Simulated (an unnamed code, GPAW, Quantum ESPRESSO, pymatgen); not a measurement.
# HfV2: relaxed cells against the measured structure

The experiment: a structure determination of HfV2 (Journal of the Less-Common Metals 15 13 1968; from the Crystallography Open Database) gives coordinates of symmetry Fd-3m and, in the standard setting, a = 7.3980 Å; the temperature isn't stated. Of 2 other database entries left by a screen for date, conditions and known doubts (one for each paper, copies merged, outliers from papers on other subjects dropped), 2 agree within 0.3 % on the edges; their volumes differ by -0.5 to +0.6 %. The runs start from another database entry of the same phase, one of these (a = 7.3870 Å). The calculations give a static lattice, without the thermal and zero-point expansion that the measured cell holds, so a cell somewhat smaller than measured can be the better one. How near does each level of theory come, and at what cost?

Method: plane-wave DFT, scalar-relativistic, without spin-orbit coupling; levels PBEsol, LDA, r2SCAN, r2SCAN+rVV10 and PBEsol-D3(BJ), program as each step says, in the unnamed code.

### 1. Set-up

Symmetry: Fd-3m, No. 227, cubic system. The conventional cell has a = 7.387 Å, b = 7.387 Å, c = 7.387 Å, α = 90.00°, β = 90.00°, γ = 90.00°. Nearest to Hf lie 12 V at 3.06 Å and 4 Hf at 3.20 Å. Nearest to V lie 6 V at 2.61 Å and 6 Hf at 3.06 Å. Farther neighbours are not listed.

### 2. PBEsol, the base run

The work starts with PBEsol at the base settings of this series. The cutoff is 420 eV.

Input file input.yaml:

```yaml
crystal:
  lattice:
    - [0.0, 3.6935, 3.6935]
    - [3.6935, 0.0, 3.6935]
    - [3.6935, 3.6935, 0.0]
  atoms:
    - { symbol: Hf, position: [0.0, 0.0, 0.0] }
    - { symbol: Hf, position: [0.25, 0.25, 0.25] }
    - { symbol: V, position: [0.625, 0.625, 0.625], spin: 2.0 }
    - { symbol: V, position: [0.125, 0.625, 0.625], spin: 2.0 }
    - { symbol: V, position: [0.625, 0.625, 0.125], spin: 2.0 }
    - { symbol: V, position: [0.625, 0.125, 0.625], spin: 2.0 }
magnetization:
  spin_polarized: true
kpoints:
  mp_grid: { grid: [8, 8, 8] }
scf:
  occupations: { method: fermi_dirac, width: 0.05 }
hamiltonian:
  xc: pbesol
  pseudopotentials: { kind: paw, paw: { folder: soft_1 }, xc_functional: pbe }
relax:
  f_tol: 0.01
  max_steps: 60
  cell: { stress_tol: 0.02 }
output:
  forces: true
  stress: true
  write_density: true
  write_potential: true
  elf: true
  volumetric_format: npy
```

The run is started by

```
dft run input.yaml --threads 4 --pin off --max-ram 10240MiB --backend cpu --events-out ev --progress --plain --runs-dir out
```

Numbers of over 12 decimals in the logs are rounded to 6 here.

The log of the run:

```text
Engine: dft, aarch64-unknown-linux-gnu
Pseudopotentials: kind: paw
Pseudopotential: Hf, paw, valence charge 26, recommended cutoff 420 eV (normal), soft_1/Hf.paw
Pseudopotential: V, paw, valence charge 13, recommended cutoff 420 eV (normal), soft_1/V.paw
Functional definition: PBEsol
  exchange = pbesol_x
  correlation = pbesol_c
Crystal: 6 atoms, lattice volume = 100.773 Å³
Basis set: ecut = 420 eV, 1989 PW (Γ), exchange–correlation on 72×72×72 points (8 copies of the dense FFT grid, shifted against one another)
Bands: 68, of which v1, the nominal top of the filled ones, is band 52 counted from 1 (51 counted from 0)
Symmetry: 48 space group operations
Space group: Fd-3m (ITA 227), of the structure as read, at distance tolerance 4.7e-5 Å
Magnetic group: BNS 227.128 (UNI 1630), of the structure as read, at distance tolerance 4.7e-5 Å
k-points: 29 of 512
Non-local potential: Hf, projectors of the file, l = 0: 3, l = 1: 2, l = 2: 2, l = 3: 3
Non-local potential: V, projectors of the file, l = 0: 3, l = 1: 2, l = 2: 3, l = 3: 1
PAW form: soft (Blöchl's): semilocal exchange-correlation on the pseudo side does not see the compensation charge
PAW frozen core: Hf, regenerated for the run's functional, and the local potential with it (the file was generated under x = pbe(κ = 0.804, μ = 0.219515), c = pbe(β = 0.066725))
PAW frozen core: V, regenerated for the run's functional, and the local potential with it (the file was generated under x = pbe(κ = 0.804, μ = 0.219515), c = pbe(β = 0.066725))
PAW one-centre angular grid: Hf, 590 points (default); XC on 64 Gauss nodes
PAW one-centre angular grid: V, 590 points (default); XC on 64 Gauss nodes
Initial density: superposition of atomic densities (chi_scale 0.1, normalization cell)
Starting moments: Σ|m| = 8 μB on 4 of 6 sites
Initial wavefunctions: pseudopotential atomic-orbital guess
Functional: x = pbesol(κ = 0.804, μ = 0.123457), c = pbesol(β = 0.046)
SCF iter   1: F=—  HF=-42738.206846 eV  |F-HF|=—  |Δ(HF+E_count)|=         —  Δρ=7.11e-2 (↑7.11e-2 ↓3.20e-2)  dr2=4.50e0  dr2_m=1.90e0  M=4.968 μB ∫|m|=5.616 μB  β_m=0.30  ethr=3.10e-3  ⟨swp⟩=4.1  Hψ=11330  notcnv=0
Mixer restart at iter 1: flushing history
preconditioner: auto → Kerker (q_TF=auto, 2.743 Å⁻¹)  [metal: Δε(μ)=0.009 eV  Ē_g=12.400 eV  σ=0.050 eV  W_gap=0.05  n_scr=26 (ndim 8)  ℏωp=30.5 eV  f_vac=0.000  D(μ)=9.64/eV (n_scr^D=112)]
spin=Collinear: Kerker preconditioning applied to the charge; magnetization (m = ρ↑ − ρ↓) channel mixes plain (no charge-response kernel on spin).
SCF iter   2: F=—  HF=-42737.013075 eV  |F-HF|=—  |Δ(HF+E_count)|=    1.19e0  Δρ=4.48e-2 (↑4.48e-2 ↓3.05e-2)  dr2=2.57e0  dr2_m=1.02e0  M=4.865 μB ∫|m|=5.439 μB  β_m=0.58  ethr=3.10e-3  ⟨swp⟩=2.3  Hψ=5892  notcnv=0  defer=282
SCF iter   3: F=—  HF=-42737.873408 eV  |F-HF|=—  |Δ(HF+E_count)|=   8.60e-1  Δρ=2.07e-2 (↑1.48e-2 ↓2.07e-2)  dr2=1.15e0  dr2_m=2.23e-1  M=4.281 μB ∫|m|=4.643 μB  β_m=0.79  ethr=2.47e-3  ⟨swp⟩=2.0  Hψ=5402  notcnv=0  defer=282
SCF iter   4: F=—  HF=-42738.173531 eV  |F-HF|=—  |Δ(HF+E_count)|=   3.00e-1  Δρ=1.43e-2 (↑1.43e-2 ↓9.27e-3)  dr2=2.70e-1  dr2_m=7.16e-2  M=3.161 μB ∫|m|=3.396 μB  β_m=0.71  ethr=1.11e-3  ⟨swp⟩=2.8  Hψ=8124  notcnv=0  defer=275
SCF iter   5: F=—  HF=-42738.433295 eV  |F-HF|=—  |Δ(HF+E_count)|=         —  Δρ=2.02e-2 (↑1.74e-2 ↓2.02e-2)  dr2=3.27e-2  dr2_m=3.15e-1  M=2.098 μB ∫|m|=2.126 μB  β_m=1.00  ethr=2.60e-4  ⟨swp⟩=2.4  Hψ=7671  notcnv=0  defer=253
Mixer restart at iter 5: flushing history
SCF iter   6: F=—  HF=-42738.430436 eV  |F-HF|=—  |Δ(HF+E_count)|=   2.86e-3  Δρ=9.34e-3 (↑9.34e-3 ↓3.65e-3)  dr2=2.20e-1  dr2_m=1.89e-2  M=1.766 μB ∫|m|=1.766 μB  β_m=0.71  ethr=4.81e-5  ⟨swp⟩=2.8  Hψ=7744  notcnv=0  defer=253
SCF iter   7: F=—  HF=-42738.450361 eV  |F-HF|=—  |Δ(HF+E_count)|=   1.99e-2  Δρ=4.72e-3 (↑2.82e-3 ↓4.72e-3)  dr2=1.80e-2  dr2_m=7.14e-3  M=1.661 μB ∫|m|=1.661 μB  β_m=0.59  ethr=4.81e-5  ⟨swp⟩=3.0  Hψ=9636  notcnv=0  defer=275
SCF iter   8: F=—  HF=-42738.414882 eV  |F-HF|=—  |Δ(HF+E_count)|=   3.55e-2  Δρ=3.08e-3 (↑3.08e-3 ↓2.35e-3)  dr2=6.77e-3  dr2_m=6.38e-3  M=1.599 μB ∫|m|=1.599 μB  β_m=0.76  ethr=1.73e-5  ⟨swp⟩=3.0  Hψ=8405  notcnv=0  defer=279
SCF iter   9: F=—  HF=-42738.416308 eV  |F-HF|=—  |Δ(HF+E_count)|=   1.43e-3  Δρ=1.79e-3 (↑1.79e-3 ↓1.70e-3)  dr2=7.01e-4  dr2_m=2.66e-3  M=1.395 μB ∫|m|=1.395 μB  β_m=0.88  ethr=6.51e-6  ⟨swp⟩=2.0  Hψ=7395  notcnv=0  defer=281
SCF iter  10: F=—  HF=-42738.416601 eV  |F-HF|=—  |Δ(HF+E_count)|=   2.93e-4  Δρ=1.49e-3 (↑7.73e-4 ↓1.49e-3)  dr2=1.43e-3  dr2_m=1.12e-3  M=1.262 μB ∫|m|=1.262 μB  β_m=0.83  ethr=6.74e-7  ⟨swp⟩=2.0  Hψ=7092  notcnv=0  defer=279
SCF iter  11: F=—  HF=-42738.416706 eV  |F-HF|=—  |Δ(HF+E_count)|=   1.05e-4  Δρ=9.86e-4 (↑9.86e-4 ↓6.51e-4)  dr2=3.96e-3  dr2_m=1.09e-4  M=0.996 μB ∫|m|=0.996 μB  β_m=0.97  ethr=6.74e-7  ⟨swp⟩=2.1  Hψ=7314  notcnv=0  defer=281
SCF iter  12: F=—  HF=-42738.417226 eV  |F-HF|=—  |Δ(HF+E_count)|=   5.21e-4  Δρ=4.42e-4 (↑4.42e-4 ↓2.62e-4)  dr2=1.72e-4  dr2_m=9.68e-5  M=0.961 μB ∫|m|=0.961 μB  β_m=0.98  ethr=6.74e-7  ⟨swp⟩=2.0  Hψ=6451  notcnv=0  defer=281
[...]
SCF 1 converged in 25 iterations: F = -42738.417881 eV  dr2 = 2.90e-11
  greatest PAW one-centre occupation: 1.000 electrons in one spin orbital (limit 2), on the V atom at site 5 (counted from 0), in its partial waves of l = 0
relax step   1: F+E_penalty+E_count = -42738.41788091 eV  Δ(F+E_penalty+E_count) = +0.000e0 eV  max|allowed force component| = 9.637e-19 eV/Å  Δτ_max = 0.0000 Å  P = -9.338 GPa  Ω = 100.773 Å³  (25 SCF iters, dr2 threshold 1.00e-7 eV, accepted)
[...]
relax step   2: F+E_penalty+E_count = -42738.53807836 eV  Δ(F+E_penalty+E_count) = -1.202e-1 eV  max|allowed force component| = 5.089e-17 eV/Å  Δτ_max = 0.0000 Å  P = +7.515 GPa  Ω = 90.002 Å³  energy of the carried Pulay correction = +6.721e-3 eV  (14 SCF iters, dr2 threshold 6.00e-7 eV, accepted)
[...]
relax step   3: F+E_penalty+E_count = -42738.62667276 eV  Δ(F+E_penalty+E_count) = -8.859e-2 eV  max|allowed force component| = 3.921e-17 eV/Å  Δτ_max = 0.0000 Å  P = -0.684 GPa  Ω = 94.506 Å³  energy of the carried Pulay correction = +3.820e-3 eV  (12 SCF iters, dr2 threshold 6.00e-7 eV, accepted)
[...]
relax step   4: F+E_penalty+E_count = -42738.62782916 eV  Δ(F+E_penalty+E_count) = -1.156e-3 eV  max|allowed force component| = 3.821e-17 eV/Å  Δτ_max = 0.0000 Å  P = -0.011 GPa  Ω = 94.094 Å³  energy of the carried Pulay correction = +4.080e-3 eV  (10 SCF iters, dr2 threshold 6.00e-7 eV, accepted)
[...]
relax step   5: F+E_penalty+E_count = -42738.62410024 eV  Δ(F+E_penalty+E_count) = +3.729e-3 eV  max|allowed force component| = 3.643e-17 eV/Å  Δτ_max = 0.0000 Å  P = -0.024 GPa  Ω = 94.094 Å³  stress off target by 2.40e-2 GPa  SCF on the basis re-selected at this cell (its energy is not comparable with the rows above)  (13 SCF iters)
[...]
relax step   6: F+E_penalty+E_count = -42738.62411123 eV  Δ(F+E_penalty+E_count) = -1.099e-5 eV  max|allowed force component| = 2.043e-17 eV/Å  Δτ_max = 0.0000 Å  P = +0.000 GPa  Ω = 94.080 Å³  energy of the carried Pulay correction = +9.893e-6 eV  (9 SCF iters, dr2 threshold 1.44e-9 eV, accepted)
[...]
relax step   7: F+E_penalty+E_count = -42738.62411123 eV  Δ(F+E_penalty+E_count) = -6.548e-10 eV  max|allowed force component| = 1.935e-17 eV/Å  Δτ_max = 0.0000 Å  P = +0.000 GPa  Ω = 94.080 Å³  stress off target by 3.35e-5 GPa  SCF on the basis re-selected at this cell (its energy is not comparable with the rows above)  (4 SCF iters)
basis re-selected at this cell: Δ(F+E_penalty+E_count) = -6.548e-10 eV, ΔP = -0.000 GPa vs the last step (what re-selecting the basis moved, of the pressure what is left beyond the Pulay correction that the steps carried, after the strain that the cell walked since its last selection, with what the two solves' SCF thresholds leave and, on support functions, any second-order correction that the steps lacked; it is no  [...]
SCF converged after 4 iterations
Magnetization: 0.0000 μB (52.0000 up, 52.0000 down)
Absolute magnetization: 0.0000 μB (∫|ρ↑−ρ↓|, with the PAW one-centre terms)
Spin contamination: 0.0000 ħ² per cell (⟨S²⟩ above its minimum at these occupations)
Per-site moments (μB) at R_I (Å): [(4.047139495718886e-7, 1.234664), (4.047139494049815e-7, 1.234664), (4.955989729097096e-7, 1.052925), (4.955989727749114e-7, 1.052925), (4.955989727509814e-7, 1.052925), (4.955989733028575e-7, 1.052925)]
Free energy (F): -42738.624111 eV
Harris-Foulkes:  -42738.624111 eV  (|F-HF|=0.00e0)
Internal energy: -42738.517436 eV  (E = F + TS)
E sigma→0 (E₀):  -42738.570774 eV
Entropy (-TS):   -0.106675 eV (-17.779 meV/atom)
Fermi energy:    17.677205 eV
--- Per-component energies (eV) ---
  E_band       = -492.361403
  E_kinetic    = 2008.073878
  E_local      = -16397.555693  (includes V_loc(G=0)·N_el)
  E_nonlocal   = 466.205243
  E_hartree    = 7747.860765
  E_xc         = -988.600038
  E_vxc        = -1092.951087  (∫ρ·V_xc dr)
  E_paw        = -19548.575181  (= ΣΔE_a)
  E_vpaw       = -971.859580  (= ΣTr[D̂ρ^β])
  E_aug_tail   = 0.004321  (compensation charges beyond the density's cutoff)
  E_ewald      = -16029.031560
  E_core_change = 3.100830  (= ΣΔE_core)
  E_smearing   = -0.106675  (= −TS)
  E_closure    = -0.000000  (closes the sum)
  Σ components = -42738.624111   (vs F -42738.624111, Δ=0.00e0)
--- Forces (eV/Å), atoms counted from 1 ---
  atom   1  Hf    -0.00000000     0.00000000     0.00000000
  atom   2  Hf     0.00000000    -0.00000000    -0.00000000
  atom   3  V      0.00000000    -0.00000000     0.00000000
  atom   4  V      0.00000000    -0.00000000    -0.00000000
  atom   5  V      0.00000000    -0.00000000     0.00000000
  atom   6  V      0.00000000    -0.00000000    -0.00000000
  max |Σ_I F_I| component: 2.31e-18 eV/Å
--- Stress (GPa, compression-positive) ---
        0.000034       0.000000       0.000000
        0.000000       0.000034       0.000000
        0.000000       0.000000       0.000034
  P = ⅓ Tr σ = 0.0000 GPa (0.000 kbar)
--- Band table (eV; the first three rows and the last of 58) ---
  k-point 0 ↑: bands = [... 48 lower, 17.3222, 17.3222, 18.1813, 18.1813, 18.1813, 19.3891, 19.3891, 19.3891, ... 12 higher]
  k-point 1 ↑: bands = [... 48 lower, 17.4058, 17.4058, 17.9715, 18.0787, 18.0787, 19.3718, 19.4103, 19.4103, ... 12 higher]
  k-point 2 ↑: bands = [... 48 lower, 17.4788, 17.4788, 17.5344, 17.9235, 17.9235, 19.0108, 19.4588, 19.4588, ... 12 higher]
  k-point 28 ↓: bands = [... 48 lower, 17.0360, 17.0360, 17.6874, 17.6874, 17.8606, 17.8606, 18.3155, 18.3155, ... 12 higher]
--- Relaxed structure (5 steps of the walk, 5 accepted, 2 SCFs on fresh bases) ---
  F+E_penalty+E_count = -42738.62411123 eV   max|allowed force component| = 1.935e-17 eV/Å   (the final SCF, on the basis selected at the relaxed cell)
  cell:  # Å, volume = 94.0796 Å³
    - [0, 3.609844, 3.609844]
    - [3.609844, 0, 3.609844]
    - [3.609844, 3.609844, 0]
  atoms:
    - { symbol: Hf, position: [0, 0, 0] }
    - { symbol: Hf, position: [0.25, 0.25, 0.25] }
    - { symbol: V, position: [0.625, 0.625, 0.625] }
    - { symbol: V, position: [0.125, 0.625, 0.625] }
    - { symbol: V, position: [0.625, 0.625, 0.125] }
    - { symbol: V, position: [0.625, 0.125, 0.625] }
```

It took 83 s on 4 threads of Arm Neoverse V1, shared host; peak memory 0.7 GiB.

The PAW files were generated with PBE; the program regenerates their frozen core and local potential for this functional.

The steps of the relaxation:

| step | energy less that of the first step (eV) | largest force component (eV/Å) | pressure (GPa) | volume (Å³) |
| --- | --- | --- | --- | --- |
| 1 | 0.0000 | 0.0000 | -9.34 | 100.77 |
| 2 | -0.1202 | 0.0000 | 7.51 | 90.00 |
| 3 | -0.2088 | 0.0000 | -0.68 | 94.51 |
| 4 | -0.2099 | 0.0000 | -0.01 | 94.09 |
| 5* | -0.2062 | 0.0000 | -0.02 | 94.09 |
| 6 | -0.2062 | 0.0000 | 0.00 | 94.08 |
| 7* | -0.2062 | 0.0000 | 0.00 | 94.08 |

Relaxation steps marked * repeat the geometry before them on a plane-wave basis chosen anew for their cell, so energy and pressure can jump there.

Forces are held to the 48 operations that the run works with; a distortion that breaks them can't arise in this run.

| conventional cell, symmetrised | before | after | change |
| --- | --- | --- | --- |
| a (Å) | 7.387 | 7.220 | -2.3 % |
| b (Å) | 7.387 | 7.220 | -2.3 % |
| c (Å) | 7.387 | 7.220 | -2.3 % |
| volume (Å³/atom) | 16.80 | 15.68 | -6.6 % |

Final coordinates:

```xyz
6
Lattice="0.0000 3.6098 3.6098 3.6098 0.0000 3.6098 3.6098 3.6098 0.0000" Properties=species:S:1:pos:R:3 pbc="T T T"
Hf    0.0000    0.0000    0.0000
Hf    1.8049    1.8049    1.8049
V     4.5123    4.5123    4.5123
V     4.5123    2.7074    2.7074
V     2.7074    2.7074    4.5123
V     2.7074    4.5123    2.7074
```

Conventional cell: a = 7.2197 Å (-2.41 %); volume 15.680 Å³ an atom; the starting moments died out.

PBEsol: volume error -7.1 %.

ELF in the ac plane of a cell with a along [110], b along [-110] and c along [001] of the cube at fractional y = 0.000, with atoms of Hf and V within 0.2 Å of it. It is the smooth field of the valence electrons, not physical close to the nuclei.

Values, 11 rows by 16 columns, each cell a mean:
```
0.37 0.39 0.29 0.26 0.27 0.26 0.37 0.39 0.37 0.39 0.29 0.26 0.27 0.26 0.37 0.39
0.30 0.46 0.26 0.45 0.52 0.27 0.44 0.34 0.30 0.46 0.26 0.45 0.52 0.27 0.44 0.34
0.46 0.43 0.30 0.79 0.83 0.43 0.36 0.48 0.46 0.43 0.30 0.79 0.83 0.43 0.36 0.48
0.26 0.27 0.22 0.59 0.66 0.27 0.26 0.26 0.26 0.27 0.22 0.59 0.66 0.27 0.26 0.26
0.66 0.28 0.25 0.26 0.25 0.27 0.21 0.59 0.66 0.28 0.25 0.26 0.25 0.27 0.21 0.59
0.84 0.42 0.36 0.48 0.46 0.43 0.30 0.79 0.84 0.42 0.36 0.48 0.46 0.43 0.30 0.79
0.52 0.25 0.44 0.34 0.30 0.45 0.27 0.45 0.52 0.25 0.44 0.34 0.30 0.45 0.27 0.45
0.27 0.26 0.37 0.38 0.38 0.39 0.28 0.25 0.27 0.26 0.37 0.38 0.38 0.39 0.28 0.25
0.30 0.35 0.42 0.30 0.32 0.36 0.41 0.28 0.30 0.35 0.42 0.30 0.32 0.36 0.41 0.28
0.25 0.63 0.68 0.33 0.25 0.63 0.68 0.32 0.25 0.63 0.68 0.33 0.25 0.63 0.68 0.32
0.33 0.37 0.41 0.27 0.31 0.36 0.41 0.28 0.33 0.37 0.41 0.27 0.31 0.36 0.41 0.28
```
Columns run along a (10.2 Å), rows up along c (7.2 Å), edges of the conventional cell, whose origin can differ from the input's. Atoms in or near the plane, at fractional coordinates: Hf at (0.00, 0.50), Hf at (0.50, 0.50), Hf at (0.25, 0.75), Hf at (0.75, 0.75), V at (0.12, 0.13), V at (0.62, 0.13), V at (0.38, 0.13), V at (0.88, 0.13).

Electrostatic potential energy in the ac plane of a cell with a along [110], b along [-110] and c along [001] of the cube at fractional y = 0.000, with atoms of Hf and V within 0.2 Å of it. With pseudopotentials it is smooth inside the atoms' cores, unlike the true potential.

Values in eV, 11 rows by 16 columns, each cell a mean:
```
 17  17  17  16  16  17  17  17  17  17  17  16  16  17  17  17
 16  19  13  -4  -7   9  19  17  16  19  13  -4  -7   9  19  17
 19  19   5 -11  -7  -2  18  19  19  19   5 -11  -7  -2  18  19
 13  17  10  -9 -11   5  17  14  13  17  10  -9 -11   5  17  14
-11   5  17  14  13  17  10  -9 -11   5  17  14  13  17  10  -9
 -7  -2  18  19  19  19   5 -11  -7  -2  18  19  19  19   5 -11
 -7  10  19  17  16  19  14  -4  -7  10  19  17  16  19  14  -4
 16  17  17  17  17  17  17  16  16  17  17  17  17  17  17  16
 15  -7 -11  10  14  -7 -11  11  15  -7 -11  10  14  -7 -11  11
  7 -21 -21  -1   7 -21 -21  -1   7 -21 -21  -1   7 -21 -21  -1
 14  -7 -11  11  15  -7 -11  10  14  -7 -11  11  15  -7 -11  10
```
Columns run along a (10.2 Å; values clipped at the 3rd and 97th percentile), rows up along c (7.2 Å), edges of the conventional cell, whose origin can differ from the input's. Atoms in or near the plane, at fractional coordinates: Hf at (0.00, 0.50), Hf at (0.50, 0.50), Hf at (0.25, 0.75), Hf at (0.75, 0.75), V at (0.12, 0.13), V at (0.62, 0.13), V at (0.38, 0.13), V at (0.88, 0.13).

### 3. LDA

The local density approximation comes next; it usually gives cells that are too small.

input.yaml: that of step 2 with these lines changed.

```diff
@@ -19,3 +19,3 @@
 hamiltonian:
-  xc: pbesol
+  xc: lda
   pseudopotentials: { kind: paw, paw: { folder: soft_1 }, xc_functional: pbe }
@@ -28,5 +28 @@
   stress: true
-  write_density: true
-  write_potential: true
-  elf: true
-  volumetric_format: npy
```

The log of the run:

```text
[...]
Crystal: 6 atoms, lattice volume = 100.773 Å³
Basis set: ecut = 420 eV, 1989 PW (Γ)
Bands: 68, of which v1, the nominal top of the filled ones, is band 52 counted from 1 (51 counted from 0)
Symmetry: 48 space group operations
[...]
k-points: 29 of 512
[...]
Starting moments: Σ|m| = 8 μB on 4 of 6 sites
[...]
- [0, 3.567731, 3.567731]
    - [3.567731, 0, 3.567731]
    - [3.567731, 3.567731, 0]
  atoms:
    - { symbol: Hf, position: [0, 0, 0] }
    - { symbol: Hf, position: [0.25, 0.25, 0.25] }
    - { symbol: V, position: [0.625000, 0.625000, 0.625000] }
    - { symbol: V, position: [0.125000, 0.625000, 0.625000] }
    - { symbol: V, position: [0.625000, 0.625000, 0.125000] }
    - { symbol: V, position: [0.625000, 0.125000, 0.625000] }
[key lines of the parts left out:]
SCF converged after 7 iterations
Magnetization: 0.0000 μB (52.0000 up, 52.0000 down)
Free energy (F): -42396.710937 eV
Fermi energy:    18.230766 eV
P = ⅓ Tr σ = 0.0005 GPa (0.005 kbar)
```

Run time: 71 s. Hardware: 4 threads; peak memory 0.67 GiB.

Conventional cell: a = 7.1355 Å (-3.55 %); volume 15.138 Å³ an atom; the starting moments died out.

LDA: volume error -10.3 %, against -7.1 % for PBEsol; the edges move by 1.17 % at most.

### 4. PBEsol, fixed cell

Holding the starting cell shows how hard the functional pushes on it.

input.yaml: that of step 3 with these lines changed.

```diff
@@ -19,3 +19,3 @@
 hamiltonian:
-  xc: lda
+  xc: pbesol
   pseudopotentials: { kind: paw, paw: { folder: soft_1 }, xc_functional: pbe }
@@ -24,3 +24,2 @@
   max_steps: 60
-  cell: { stress_tol: 0.02 }
 output:
```

The log of the run:

```text
[...]
F+E_penalty+E_count = -42738.41788091 eV   max|allowed force component| = 4.144e-18 eV/Å
  atoms:
    - { symbol: Hf, position: [0.0, 0.0, 0.0] }
    - { symbol: Hf, position: [0.250000, 0.250000, 0.250000] }
    - { symbol: V, position: [0.625000, 0.625000, 0.625000] }
    - { symbol: V, position: [0.125, 0.625000, 0.625000] }
    - { symbol: V, position: [0.625000, 0.625000, 0.125] }
    - { symbol: V, position: [0.625000, 0.125, 0.625000] }
[key lines of the parts left out:]
SCF converged after 25 iterations
Magnetization: -0.0016 μB (51.9992 up, 52.0008 down)
Free energy (F): -42738.417881 eV
Fermi energy:    16.325920 eV
P = ⅓ Tr σ = -9.3379 GPa (-93.379 kbar)
```

The job ended after 19 s (4 threads; peak memory 0.68 GiB; 75 s of CPU time).

Fixed cell: the pressure is -9.3 GPa, so this level wants a smaller cell.

[end of part 1 of 2]

[Logs are printed without paths, hosts, clocks, repeated set-up lines and the standing remarks that a program may print on its own settings, such as how far it seeks lower states.]

[Hosts, paths, dates, database ids (printed as entryN), source tags and the programs' standing remarks are cut or masked in the printed files.]

[Quantum ESPRESSO's closing line is left out.]

[This study's Quantum ESPRESSO runs used version 7.5.]
